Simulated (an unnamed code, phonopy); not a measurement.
# Boron phosphide: the Grüneisen parameter of the zone-centre optical mode, and two laws for its frequency under expansion

I want to know how the transverse optical line of zincblende boron phosphide moves when the crystal is squeezed or stretched. Anyone who reads pressure from this line in a Raman spectrum needs its slope, and also needs to know how far a law fitted over a few per cent of volume can be carried. I fit five computed volumes and keep a sixth, at 1.05 V₀, out of the fit as a test.

The frequencies are harmonic LDA values for the static lattice, and V₀ is the volume of zero static pressure at that level. Starting structures of one or more of the runs came from the Crystallography Open Database. The macroscopic field is left out, so this is the transverse mode. With two atoms in a cubic cell there are three optical modes at the zone centre, and without the field they form a single level. In the real crystal, which is polar, the field lifts the longitudinal mode above the transverse ones, so a Raman spectrum can show two optical lines. I follow the lower one and leave the longitudinal one out.

| quantity | symbol | value | unit | origin |
| --- | --- | --- | --- | --- |
| withheld volume over V₀ | v^* | 1.05 | – | setting of the series |
| frequency at V₀ | ω_0 | 820.70 | cm⁻¹ | computed [1] |
| frequency at 0.97 V₀ (first fitted row) | ω_a | 846.22 | cm⁻¹ | computed [1] |
| frequency at 1.03 V₀ (last fitted row) | ω_b | 796.50 | cm⁻¹ | computed [1] |

[1] Computed: unnamed-code runs, post-processed by phonopy 4.10.0, DFT LDA, scalar-relativistic, plane waves, PAW.

## Two laws with the same slope

I start from the definition

γ = −d ln ω / d ln V

The range is narrow, so I first take γ as constant. Integrating from V₀ to V gives

ln(ω/ω₀) = −γ ln(V/V₀), or ω = ω₀ (V/V₀)^(−γ)

With X = 100 ln(V/V₀) and Y = 100 ln(ω/ω₀), this is a straight line of slope −γ.

The rival law starts from ω² = k/μ, a force constant over a fixed reduced mass. I write k as a short-range term less a long-range one. If the first falls linearly with v = V/V₀ and the second hardly changes, then k = k₀ − g(v − 1). At V₀ the definition gives γ₀ = g/(2k₀), hence Cochran's form:

ω² = ω₀² [1 − 2γ₀(v − 1)]

It vanishes at v = 1 + 1/(2γ₀).

To see where the laws part, I set x = ln v, so that v − 1 ≈ x + x²/2, and use ln(1 − z) ≈ −z − z²/2:

½ ln[1 − 2γ₀(v − 1)] ≈ −γ₀x − ½γ₀(1 + 2γ₀)x²

A general mode has −γ₀x − ½γ′x², with γ′ = dγ/d ln V. The power law therefore has γ′ = 0 and the soft-mode law γ′ = γ₀(1 + 2γ₀). Curvature is what separates them.

## The straight line

I leave the intercept free, so that the row at V₀ gets no special weight. Setting the derivatives of Σ(Y − a − bX)² with respect to a and b to zero gives

a = Ȳ − bX̄

b = S_xy/S_xx

where the sums are taken over deviations from the means.

Fitted rows; u = X less its mean, w = Y less its mean; the sums of the last two columns are S_xx and S_xy (computed: unnamed-code runs, post-processed by phonopy 4.10.0, DFT LDA, scalar-relativistic, plane waves, PAW):

| V/V₀ | ω (cm⁻¹) | P (GPa) | X | Y | u | w | u² | u·w |
| --- | --- | --- | --- | --- | --- | --- | --- | --- |
| 0.97 | 846.22 | 5.67 | −3.046 | 3.062 | −3.0236 | 3.0448 | 9.142 | −9.206 |
| 0.985 | 833.29 | 2.73 | −1.511 | 1.522 | −1.4886 | 1.5048 | 2.216 | −2.240 |
| 1 | 820.70 | 0.00 | 0.000 | 0.000 | 0.0224 | −0.0172 | 0.001 | 0.000 |
| 1.015 | 808.44 | −2.54 | 1.489 | −1.505 | 1.5114 | −1.5222 | 2.284 | −2.301 |
| 1.03 | 796.50 | −4.91 | 2.956 | −2.993 | 2.9784 | −3.0102 | 8.871 | −8.966 |
| sum |  |  | −0.112 | 0.086 |  |  | 22.514 | −22.713 |
| mean |  |  | −0.0224 | 0.0172 |  |  |  |  |

b = −22.713 / 22.514 = −1.009

a = 0.0172 − (−1.009) × (−0.0224) = −0.00540

γ = −b = 1.01

Residuals of the line, Y less (intercept + slope × X) (arithmetic):

| X | Y | line | residual |
| --- | --- | --- | --- |
| −3.046 | 3.062 | 3.0680 | −0.0060 |
| −1.511 | 1.522 | 1.5192 | 0.0028 |
| 0.000 | 0.000 | −0.0054 | 0.0054 |
| 1.489 | −1.505 | −1.5078 | 0.0028 |
| 2.956 | −2.993 | −2.9880 | −0.0050 |

The root of the summed squared residuals over n − 2 = 3 is

s = 0.0059

These residuals are small, but they are not random: both ends lie below the line and the middle three rows above it. From the middle to the ends they fall by about 0.011 while X² grows by about 9. In these units the curvature term is −γ′X²/200, so γ′ is roughly 0.2. The soft-mode law would need about 3. Thus γ does grow with volume, but slowly.

## Carrying both laws to the withheld volume

For the power law:

X∗ = 100 ln 1.050 = 4.879

Y∗ = −0.00540 − 1.009 × 4.879 = −4.928

ω_pow∗ = 820.70 cm⁻¹ × exp(−4.928/100) = 781.23 cm⁻¹

The standard error of this prediction, in per cent of ω, is

σ_pred = s √[1 + 1/n + (X∗ − X̄)²/S_xx]

σ_pred = 0.0059 × √(1 + 1/5 + 4.901²/22.514) = 0.0089

This formula assumes random scatter, so with curved residuals it understates the doubt of an extrapolation.

For the soft-mode law I draw the line of ω² through the first and last fitted rows:

c = (796.50² − 846.22²) / (1.03 − 0.97) = −1.361×10⁶ cm⁻²

ω_soft∗ = √(796.50² − 1.361×10⁶ × 0.020) = 779.23 cm⁻¹

v_c = 1.03 + 796.50² / (1.361×10⁶) = 1.50

I read v_c only as a measure of how fast the force constant falls, not as a forecast of an instability. Through v_c = 1 + 1/(2γ₀) it gives γ₀ ≈ 1.0, so the two laws agree on the Grüneisen parameter.

This line can already be tested inside the range. At V₀ it gives the root of the mean of ω_a² and ω_b², which is about 1 cm⁻¹ above ω₀.

## The slope against pressure

This slope is that of the transverse line. With B₀ = −dP/d ln V, the chain rule gives

dω/dP = (dω/d ln V)(d ln V/dP) = (−γω₀)(−1/B₀) = γω₀/B₀

I take B₀ from the two rows on either side of V₀, because a central difference cancels the first-order change of B with volume:

B₀ = −(−2.54 − 2.73) GPa / ln(1.015/0.985) = 176 GPa

dω/dP = 1.01 × 820.70 cm⁻¹ / 176 GPa = 4.71 cm⁻¹/GPa

| step | symbol | value | unit |
| --- | --- | --- | --- |
| slope, −γ | -γ | −1.009 | – |
| intercept | a | −0.00540 | – |
| scatter about the line | s | 0.0059 | – |
| Grüneisen parameter of the power law | γ | 1.01 | – |
| X at the withheld volume | X^* | 4.879 | – |
| predicted frequency, power law | ω^*_pow | 781.23 | cm⁻¹ |
| standard error of Y at the withheld row, which is the error of ω in per cent | σ_pred | 0.0089 | – |
| slope of ω² in V/V₀ between the first and last fitted rows | c | −1.361×10⁶ | cm⁻² |
| predicted frequency, soft-mode law | ω^*_soft | 779.23 | cm⁻¹ |
| volume over V₀ at which that law would reach zero | v_c | 1.50 | – |
| bulk modulus from the pressures at 0.985 and 1.015 V₀ | B_0 | 176 | GPa |
| pressure coefficient at V₀ | dω/dP | 4.71 | cm⁻¹/GPa |

| quantity | estimate | reference | unit | estimate less reference |
| --- | --- | --- | --- | --- |
| frequency at 1.05 V₀, power law | 781.23 | 781.05 (a) | cm⁻¹ | +0.18 (+0.0 %) |
| the same, soft-mode law | 779.23 | 781.05 (a) | cm⁻¹ | −1.8 (−0.2 %) |

(a) Full calculation of the withheld volume, by unnamed-code runs, post-processed by phonopy 4.10.0, DFT LDA, scalar-relativistic, plane waves, PAW.

## What the withheld volume decides

The power law predicts it better. The reference is a full calculation at the same LDA level, so this judges the form of the laws and not LDA itself. The computed frequency lies between the two predictions, about a tenth of the way from the power law to the soft-mode law.

The power law's miss of 0.18 cm⁻¹ is more than twice its standard error, and the curvature found above accounts for it. The fitted line has already absorbed the mean of X², about 4.5, while X∗² is about 24. The remaining 20, times γ′/200, is about 0.02 %, or 0.2 cm⁻¹, with the sign observed.

The soft-mode miss also has its cause inside the fitted range. A parabola departs from its chord in proportion to (v − 0.97)(v − 1.03), which is −0.0009 at V₀ and +0.0016 at 1.05 V₀. The excess of 1 cm⁻¹ at V₀ therefore turns into a shortfall of a little under 2 cm⁻¹ outside.

The chemistry points the same way, though this is argued and not shown. BP is covalent and only weakly polar, so I expect no large long-range term that nearly cancels the short-range one. With γ near 1, ω² falls roughly as V⁻², that is, as the inverse sixth power of the bond length. Such a force constant flattens as the bond stretches, where the soft-mode law keeps it falling at a fixed rate.

For small strains I would use the power law. Below 0.97 V₀ and above 1.05 V₀ neither form has been tested here, and near a real soft mode a constant γ would fail. The pressure coefficient holds for hydrostatic load only, since biaxial stress in a film splits the threefold level of the field-free calculation. It also belongs to the transverse line alone. The slope of the longitudinal line depends in addition on how the effective charges and the electronic screening change with volume, so whoever reads a pressure with 4.71 cm⁻¹/GPa must first make sure which of the two lines was measured.

## Next calculation

I would next add the zero-point and thermal pressure of the phonons in a quasi-harmonic calculation. The equilibrium volume would grow, so ω₀ would fall and γ would rise slightly. B₀ would fall too. The pressures in the table of fitted rows show that its relative fall with volume is nearly four times that of ω₀, so dω/dP should come out higher.

Wall times in the study that this comes from, which may hold more runs than are used here (unnamed code, LDA, BP, 2 atoms, cutoff 420 eV), all on 4 threads of Arm Neoverse V2, shared host:

| run | k-mesh | q-mesh | runs | wall time |
| --- | --- | --- | --- | --- |
| cell relaxation | 10×10×10 | – | 1 | 1.8 s |
| cell relaxation | 12×12×12 | – | 1 | 1.8 s |
| DFPT phonons | 12×12×12 | 4×4×4 | 6 | 47 to 49 s each |
| SCF | 12×12×12 | – | 5 | 0.46 to 0.6 s each |
